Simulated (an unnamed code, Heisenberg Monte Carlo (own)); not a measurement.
# Two sublattices by hand: the ordering temperature of Co4N

Given the couplings of Co4N, at what temperature do the two kinds of site order in mean field, and which carries the larger order?

Main program and level: unnamed code; PBEsol; plane-wave spin-polarised DFT, collinear, default PAW files, exchange couplings from one run's states.

In doubt: couplings from runs with rigid moments are approximate, which bears on exchange couplings and what follows from them.

## 1. Starting point

It takes space group Pm-3m (No. 221, cubic). The conventional cell has a = 3.710 Å, b = 3.710 Å, c = 3.710 Å, α = 90.00°, β = 90.00°, γ = 90.00°. Nearest to Co lie 2 N at 1.85 Å. Nearest to Co lie 12 Co at 2.62 Å. N has 6 Co at 1.85 Å nearest. Farther neighbours and most contacts between anions are not listed.

## 2. The couplings

File input.yaml:

```yaml
crystal:
  lattice:
    - [3.7095306533, 0.0, 0.0]
    - [0.0, 3.7095306533, 0.0]
    - [0.0, 0.0, 3.7095306533]
  atoms:
    - { symbol: Co, position: [0.5, 0.0, 0.0], spin: 1.4 }
    - { symbol: Co, position: [0.0, 0.5, 0.0], spin: 1.4 }
    - { symbol: Co, position: [0.0, 0.0, 0.5], spin: 1.4 }
    - { symbol: Co, position: [0.5, 0.5, 0.5], spin: 2.0 }
    - { symbol: "N", position: [0.0, 0.0, 0.0] }
magnetization:
  spin_polarized: true
kpoints:
  mp_grid: { grid: [10, 10, 10] }
  band_path:
    path:
      - [0.0, 0.0, 0.0]
      - [0.0, 0.5, 0.0]
      - [0.5, 0.5, 0.0]
      - [0.0, 0.0, 0.0]
      - [0.5, 0.5, 0.5]
      - [0.0, 0.5, 0.0]
      - [0.5, 0.5, 0.5]
    npoints: 11
hamiltonian:
  xc: pbesol
scf:
  occupations: { method: fermi_dirac, width: 0.1 }
  lower_state_search: "off"
output:
  write_bands: true
  eigenstates:
    nscf_kmesh: { grid: [12, 12, 12] }
    top_band: c74
    exchange_couplings: { magnetic: [{ species: Co }] }
checkpoint:
  read: ground.run
```

On the command line:

```bash
$ dft run input.yaml --threads 4 --pin off --max-ram 8192MiB --backend cpu --events-out ev --progress --plain --runs-dir out
```

Numbers of over 12 decimals in the logs are rounded to 6 here.

The log of the run:

```text
[...]
k-point 0 ↑: bands = [... 33 lower, 16.1677, 16.1677, 16.1677, 16.3942, 16.5675, 16.5675, 16.5675, 19.3521, ... 7 higher]
  k-point 1 ↑: bands = [... 33 lower, 16.1678, 16.1823, 16.1823, 16.3548, 16.4686, 16.4686, 16.5675, 19.4317, ... 7 higher]
  k-point 2 ↑: bands = [... 33 lower, 16.1680, 16.1984, 16.1984, 16.2406, 16.2406, 16.2474, 16.5676, 19.6417, ... 7 higher]
  k-point 55 ↓: bands = [... 33 lower, 17.7131, 17.7131, 17.8757, 17.8757, 17.8757, 18.1758, 18.1758, 20.1355, ... 7 higher]
[key lines of the parts left out:]
SCF converged after 2 iterations
Magnetization: 6.2235 μB (39.6118 up, 33.3882 down)
Free energy (F): -20750.366928 eV
Fermi energy:    17.409688 eV
```

The job ended after 32 min (4 threads of Arm Neoverse V2, shared host; peak memory 3.8 GiB).

This run about the ferromagnetic state, at constrained moments, gave the couplings below, with E = −Σ J_ij e_i·e_j over ordered pairs of unit vectors. The magnetic atoms fall into two kinds: Co(A) (Co1, Co2 and Co3) and Co(B) (Co4). For one atom of each kind the table lists the shells whose term z × |J| reaches 5 % of the larger total from either end (a cut chosen so that the result stays within 4 % of the full sum); s is +1 for parallel and −1 for opposed moments in this state.

| from | to | distance (Å) | z | s | J (meV) | z s J (meV) |
| --- | --- | --- | --- | --- | --- | --- |
| Co(A) | Co(A) | 2.62 | 8 | +1 | 12.7 | 102 |
| Co(A) | Co(A) | 3.71 | 4 | +1 | 2.68 | 10.7 |
| Co(A) | Co(A) | 4.54 | 16 | +1 | -1.64 | -26.2 |
| Co(A) | Co(A) | 5.25 | 8 | +1 | 1.99 | 15.9 |
| Co(A) | Co(B) | 2.62 | 4 | +1 | 16.4 | 65.6 |
| Co(A) | Co(B) | 4.54 | 8 | +1 | 0.979 | 7.83 |
| Co(B) | Co(A) | 2.62 | 12 | +1 | 16.4 | 197 |
| Co(B) | Co(A) | 4.54 | 24 | +1 | 0.979 | 23.5 |
| Co(B) | Co(B) | 3.71 | 6 | +1 | -2.71 | -16.3 |
| Co(B) | Co(B) | 5.25 | 12 | +1 | -2.07 | -24.8 |

## 3. The molecular fields

Let m_A and m_B be the thermal means along each atom's own direction. Each pair counts twice, so an atom of kind a feels h_a = 2 Σ_b M_ab m_b, with M_ab the sum of z s J from a to the atoms of kind b. For classical unit spins m_a ≈ h_a/(3 k_BT) near the transition, so order sets in where k_BT = (2/3) λ, with λ the largest eigenvalue of M.

| M (meV) | to Co(A) | to Co(B) |
| --- | --- | --- |
| from Co(A) | 102 | 73.43 |
| from Co(B) | 220.3 | -41.10 |

λ = (M_AA + M_BB)/2 + √[((M_AA − M_BB)/2)² + M_AB M_BA] = 30.45 + √[(71.55)² + 16177] = 176 meV, so T = 2 × 176.4 / (3 × 0.08617) = 1365 K. The program, with all shells, gives 1349 K.

## 4. Summary of results

```
largest eigenvalue of M               : 176 meV
mean-field temperature by hand        : 1365 K
mean-field temperature of the program : 1349 K
```

In words: The 2 × 2 matrix gives a mean-field temperature of 1365 K, 1.2 % from the program's value. The eigenvector has m_B/m_A = 1.0: just below the transition both kinds order alike. With fluctuations the other estimates are 967 K by Tyablikov, 998 K by Monte Carlo (own code), smoothed heat-capacity peak and 1087 K by its susceptibility peak.

To bear in mind: On simple test lattices, Monte Carlo cells of this size put the heat-capacity peak about 5 % under the transition. In sibling runs with other settings (the kind of rotation and doping; 4 of 4 at rigid moments) the mean-field temperature, where this order stays the lowest by its couplings, runs from 1061 to 1293 K. This exercise is set only for crystals whose listed pairs give the program's mean-field value within 4 %, so that agreement is no test of the method. Temperatures are for classical spins of fixed length. Moments collapsed or turned in other starts, so a Heisenberg model is a rough guide here. The cell is a computed entry of a database, at its computed volume; whether it is the phase that this substance takes at low temperature was not checked, so the results belong to this structure alone. The program's own search for lower states was off in the run that this rests on.

[Logs and program files are shortened in this print: banners, set-up blocks, solver, clock and traceback lines can be left out without a mark of their own.]

[Logs are printed without paths, hosts, clocks, repeated set-up lines and the standing remarks that a program may print on its own settings, such as how far it seeks lower states.]

[Hosts, paths, dates, database ids (printed as entryN), source tags and the programs' standing remarks are cut or masked in the printed files.]

[Where a cell is said to come from a database of computed structures, the database is the Materials Project.]
